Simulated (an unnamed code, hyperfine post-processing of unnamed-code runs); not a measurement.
# 7Li NMR of paramagnetic LiVP2O7

Wanted: contact shifts and dipolar anisotropies of 7Li, 31P and 17O in paramagnetic LiVP2O7 at 340 K.

Program: the unnamed code. Level of theory: DFT, PBEsol+U, plane-wave PAW, default files (PAW set soft_2), collinear spin, scalar-relativistic. Results are calculated unless marked as measured.

Most raw output is cut from this account.

**1. Starting point**

The cell holds 22 atoms: 2 V, 4 P, 14 O and 2 Li. Cell: a = 6.352 Å, b = 6.476 Å, c = 6.861 Å, α = 85.6°, β = 67.0°, γ = 82.0°.

The cell is a computed entry of the Materials Project; it need not be the form that is stable at ambient conditions. The atoms were relaxed beforehand at this level of theory at fixed cell, with all moments parallel.

**2. Saturated spin state**

The hyperfine field is read from the state with all V moments parallel, which stands for the saturated paramagnet. A Hubbard U holds the open shell closer to the ion than the plain functional does, which changes how much spin reaches the ligands.

Contents of input.yaml:

```yaml
crystal:
  lattice:
    - [6.35227, 0.0, 0.0]
    - [0.902477, 6.413116, 0.0]
    - [2.679301, 0.155829, 6.314826]
  atoms:
    - { symbol: V, position: [0.0926120926, 0.6437957898, 0.7863615034], spin: 2.0 }
    - { symbol: V, position: [0.9073879074, 0.3562042102, 0.2136384966], spin: 2.0 }
    - { symbol: P, position: [0.7864824218, 0.8707316013, 0.2290874387] }
    - { symbol: P, position: [0.6573219496, 0.6126681905, 0.6393481557] }
    - { symbol: P, position: [0.3426780504, 0.3873318095, 0.3606518443] }
    - { symbol: P, position: [0.2135175782, 0.1292683987, 0.7709125613] }
    - { symbol: O, position: [0.6104006743, 0.9527787966, 0.1387738904] }
    - { symbol: O, position: [0.0613740493, 0.9698798826, 0.7595690297] }
    - { symbol: O, position: [0.6483911363, 0.7929403145, 0.4664276439] }
    - { symbol: O, position: [0.7847304934, 0.6903356551, 0.7630509876] }
    - { symbol: O, position: [0.9439074942, 0.6711435365, 0.1110831188] }
    - { symbol: O, position: [0.407062206, 0.597090383, 0.7808964781] }
    - { symbol: O, position: [0.2191931983, 0.587288549, 0.480084072] }
    - { symbol: O, position: [0.7808068017, 0.412711451, 0.519915928] }
    - { symbol: O, position: [0.592937794, 0.402909617, 0.2191035219] }
    - { symbol: O, position: [0.0560925058, 0.3288564635, 0.8889168812] }
    - { symbol: O, position: [0.2152695066, 0.3096643449, 0.2369490124] }
    - { symbol: O, position: [0.3516088637, 0.2070596855, 0.5335723561] }
    - { symbol: O, position: [0.9386259507, 0.0301201174, 0.2404309703] }
    - { symbol: O, position: [0.3895993257, 0.0472212034, 0.8612261096] }
    - { symbol: Li, position: [0.2944747636, 1.0037123419, 0.1646888791] }
    - { symbol: Li, position: [0.7055252364, -0.0037123419, 0.8353111209] }
magnetization:
  spin_polarized: true
kpoints:
  mp_grid: { grid: [4, 4, 4] }
scf:
  lower_state_search: "off"
  occupations: { method: fermi_dirac, width: 0.02 }
hamiltonian:
  xc: pbesol
  hubbard: [{ species: V, l: d, u_eff: 3.25 }]
output:
  efg:
    contact_densities: true
    quadrupole_moments_barn: { V: -0.052, O: -0.02558, Li: -0.0401 }
  forces: false
  write_density: true
  write_potential: true
  elf: true
  volumetric_format: npy
```

Run with:

```bash
$ dft run input.yaml --threads 8 --pin off --max-ram 16384MiB --backend cpu --events-out ev --progress --plain --runs-dir out
```

Elapsed: 49 s, on 8 threads of Arm Neoverse V1, shared host; peak memory 2.3 GiB.

The cell holds 4.00 μB on 2 V, so S = 1.00. The contact field is B = (2μ₀/3) μB ρ_s, 7.769 T for 1 e/Å³, and A_iso = γB/(2πS) sums over all ions. The valence part leaves out the polarisation of the shells that the files keep in the core (H has none; for Li and Na most or all inner electrons count as valence):

```
site  atom  atoms in cell                                         links to V  field (T)  valence part (T)  A_iso (MHz)
  Li    21              2                 1 V through links of 93 to 98° (2)     0.0354            0.0347        0.586
P(1)     3              2               3 V through links of 125 to 132° (3)       1.91              1.87         32.9
P(2)     4              2  3 V through links of 131° (1) and 140 to 143° (2)       1.21              1.19         20.9
O(1)     7              2                                  no V within 3.2 Å     0.0936            0.0975       -0.540
O(2)     8              2                            bonded to 1 V at 2.09 Å     -0.570            -0.523         3.29
O(3)     9              2                                  no V within 3.2 Å      0.325             0.317        -1.88
O(4)    10              2                            bonded to 1 V at 2.00 Å     -0.965             -1.08         5.57
O(5)    11              2                    bonded to 2 V at 2.06 to 2.12 Å     -0.750            -0.998         4.33
O(6)    12              2                            bonded to 1 V at 1.96 Å      -1.21             -1.28         7.00
O(7)    13              2                            bonded to 1 V at 1.98 Å     -0.612            -0.742         3.53
```

Spin density in the ab plane at fractional z = 0.214, with atoms of V and P and O within 0.2 Å of it.

Ten even steps from '0' (0.0 e/Å³) to '9' (2.2 e/Å³), each cell a mean:
```
000000000000000000
000000000000000000
000000000000000000
000000000000000000
000000000000000000
000000000000000000
000000000000000000
000000000000000000
000000000000000000
000000000000001211
100000000000001475
000000000000000496
100000000000001355
000000000000000001
000000000000000000
000000000000000000
000000000000000000
000000000000000000
```
Columns run along a (6.4 Å), rows up along b (6.5 Å). Atoms in or near the plane, at fractional coordinates: V at (0.91, 0.36), P at (0.79, 0.87), O at (0.59, 0.40), O at (0.22, 0.31), O at (0.94, 0.03).

**3. Spin flips**

Above the ordering point the moments are not free: their couplings set the Weiss constant, which scales every shift. Reversing one ion measures these couplings, and shows at once how much of each shift that ion sends.

input.yaml, as its differences from that of step 2:

```diff
@@ -6,4 +6,4 @@
   atoms:
-    - { symbol: V, position: [0.0926120926, 0.6437957898, 0.7863615034], spin: 2.0 }
-    - { symbol: V, position: [0.9073879074, 0.3562042102, 0.2136384966], spin: 2.0 }
+    - { symbol: V, position: [0.0926120926, 0.6437957898, 0.7863615034], spin: -1.5 }
+    - { symbol: V, position: [0.9073879074, 0.3562042102, 0.2136384966], spin: 1.5 }
     - { symbol: P, position: [0.7864824218, 0.8707316013, 0.2290874387] }
@@ -43,5 +43 @@
   forces: false
-  write_density: true
-  write_potential: true
-  elf: true
-  volumetric_format: npy
```

Wall time 64 s (8 threads); peak memory 2.3 GiB; 8.4 min of CPU time.

The parallel state has -17000.1334 eV at zero smearing. Each flip reverses one ion with all its periodic images. It gives an energy and, by half the change of the contact field, the share of that set of ions in each shift at 340 K (ppm; atoms of one site can get unlike shares):

```
atom reversed  energy (eV)  change (meV)         Li         P(1)        P(2)      O(1)         O(2)       O(3)         O(4)
           V1  -17000.1288           4.6  -0.1 / 93  1950 / 3080  606 / 2580  21 / 225  -1680 / 180  338 / 519  -2520 / -24
```

In mean-field theory Θ = ΔE (S + 1) / (6 S k_B): Θ = 18 K. Couplings between an ion and its own images are missing, but in this cell they lie beyond the nearest magnetic neighbours. Θ = 0 is used for the shifts.

**4. Other levels of theory**

Spin transfer to the ligands hangs on how far the functional delocalises the open shell, so other levels show how much the fields depend on it.

Contact fields (T) with all moments parallel; times on 8 threads of Arm Neoverse V1, shared host. Each level takes the cutoff that its files ask for.

```
              level  moment (μB)  time      Li  P(1)  P(2)    O(1)    O(2)   O(3)
PBEsol +U V 3.25 eV         4.00  49 s  0.0354  1.91  1.21  0.0936  -0.570  0.325
             r2SCAN         4.00  60 s  0.0343  2.23  1.60  0.0941   0.326  0.357
      LDA +U V 2 eV         4.00  38 s  0.0424  2.17  1.40   0.102  -0.609  0.376
```

**5. From fields to shifts**

The shift is δ = B · g μB (S + 1) / (3 k_B (T − Θ)) with g = 2; at 340 K and Θ = 0 K one tesla gives 2634 ppm. The anisotropy is a sum over point dipoles on the V ions, scaled alike; on atoms bound to V, spin in their own p shell adds an anisotropy that this leaves out.

```
site  nucleus  δ_iso (ppm)  with the calculated Θ  reduced anisotropy (ppm)  asymmetry
  Li      7Li           93                     98                       286       0.33
P(1)      31P         5030                   5310                       407       0.63
P(2)      31P         3190                   3360                      -360       0.54
O(1)      17O          247                    260                      -192       0.73
O(2)      17O        -1500                  -1580                      1170       0.16
O(3)      17O          857                    905                      -175       0.56
O(4)      17O        -2540                  -2680                      1220       0.08
O(5)      17O        -1980                  -2080                     -1080       0.56
O(6)      17O        -3190                  -3370                      1330       0.13
O(7)      17O        -1610                  -1700                      1270       0.17
```

The reduced anisotropy is δ_zz − δ_iso, with zz the principal value farthest from δ_iso. The Weiss constant adds its own doubt: exchange couplings from semilocal functionals with a U can miss even their sign, and a Θ lower by 100 K would lower every shift by 23 %.

7Li MAS at 7.05 T (116.7 MHz), 30 kHz, 340 K; contact and dipolar shift alone, no orbital or quadrupolar part; lines under 1.5 % of the strongest are left out. Lines of the NMR spectrum (strongest = 100):

```
position (ppm)      label  intensity
        -163.9      Li -1         10
          93.3  Li centre        100
         350.4      Li +1        7.8
         607.6      Li +2        2.0
```

31P MAS at 7.05 T (121.6 MHz), 30 kHz, 340 K; contact and dipolar shift alone, no orbital or quadrupolar part; lines under 1.5 % of the strongest are left out. NMR lines, with heights relative to the strongest:

```
position (ppm)        label  intensity
        2692.7      P(2) -2        4.3
        2939.3      P(2) -1         15
        3186.0  P(2) centre        100
        3432.7      P(2) +1         20
        3679.3      P(2) +2        2.1
        4537.2      P(1) -2        3.1
        4783.8      P(1) -1         24
        5030.5  P(1) centre         90
        5277.2      P(1) +1         19
        5523.8      P(1) +2        5.5
```

**6. A run that failed**

One trial run was spoilt on purpose (fixed occupations whatever the gap).

input.yaml, as its differences from that of step 3:

```diff
@@ -6,4 +6,4 @@
   atoms:
-    - { symbol: V, position: [0.0926120926, 0.6437957898, 0.7863615034], spin: -1.5 }
-    - { symbol: V, position: [0.9073879074, 0.3562042102, 0.2136384966], spin: 1.5 }
+    - { symbol: V, position: [0.0926120926, 0.6437957898, 0.7863615034], spin: 2.0 }
+    - { symbol: V, position: [0.9073879074, 0.3562042102, 0.2136384966], spin: 2.0 }
     - { symbol: P, position: [0.7864824218, 0.8707316013, 0.2290874387] }
@@ -34,3 +34,4 @@
   lower_state_search: "off"
-  occupations: { method: fermi_dirac, width: 0.02 }
+  occupations: { method: fixed }
+  max_iter: 80
 hamiltonian:
@@ -42,2 +43,2 @@
     quadrupole_moments_barn: { V: -0.052, O: -0.02558, Li: -0.0401 }
-  forces: false
+  forces: true
```

Run time: 0.12 s. Hardware: 8 threads; peak memory 0.092 GiB.

The program refused it. It gives no fields.

**7. Outcome**

```yaml
spin_of_v: 1.00
weiss_constant_mean_field_rough_not_used: 18 K
7li_contact_shift_at_340_k_theta_0_k: 93 ppm
31p_contact_shift_at_340_k_theta_0_k: 5030, 3190 ppm
17o_contact_shift_at_340_k_theta_0_k: 247, -1500, 857, -2540, -1980, -3190, -1610 ppm
```

At 340 K the V moments shift 7Li on Li by 93 ppm, 31P on P(1) by 5030 ppm, 31P on P(2) by 3190 ppm, 17O on O(1) by 247 ppm, 17O on O(2) by -1500 ppm and 17O on O(3) by 857 ppm, scaled with a pure Curie law. No measured Weiss constant is at hand, and the one from single flips is too rough to scale with, so the shifts are given for a pure Curie law; each 30 K of Θ would move them by about 9 %. The calculated Θ of 18 K would multiply them by 1.06. Over the levels shown that keep the moment, the field at Li runs from 0.0343 T (r2SCAN) to 0.0424 T (LDA +U V 2 eV); among the sites in the table it changes sign at O(2). On O(2) the levels differ even in sign, so neither size nor sign of that shift is settled. All this holds only well above the ordering temperature and the strongest exchange, neither of which is computed. The orbital (chemical) shift and the pseudocontact shift from g anisotropy are not included. The moment is taken as spin only; V in this state can carry an orbital part, which tends to lower the real effective moment. For anions bound to the magnetic ion the point-dipole anisotropy lacks the spin in their own p orbitals, and their lines are broad and relax fast. On O(5) total and valence fields differ by over a quarter of the total (by up to 0.33 times the total); that core part hangs on the functional and on the program's treatment of the cores, and where it exceeds the total neither size nor sign of the shift is settled. The dipole sum is for a spherical crystallite; bulk susceptibility, which broadens real lines, and quadrupolar couplings are left out.

[Logs are printed without paths, hosts, clocks, repeated set-up lines and the standing remarks that a program may print on its own settings, such as how far it seeks lower states.]

[Hosts, paths, dates, database ids (printed as entryN), source tags and the programs' standing remarks are cut or masked in the printed files.]
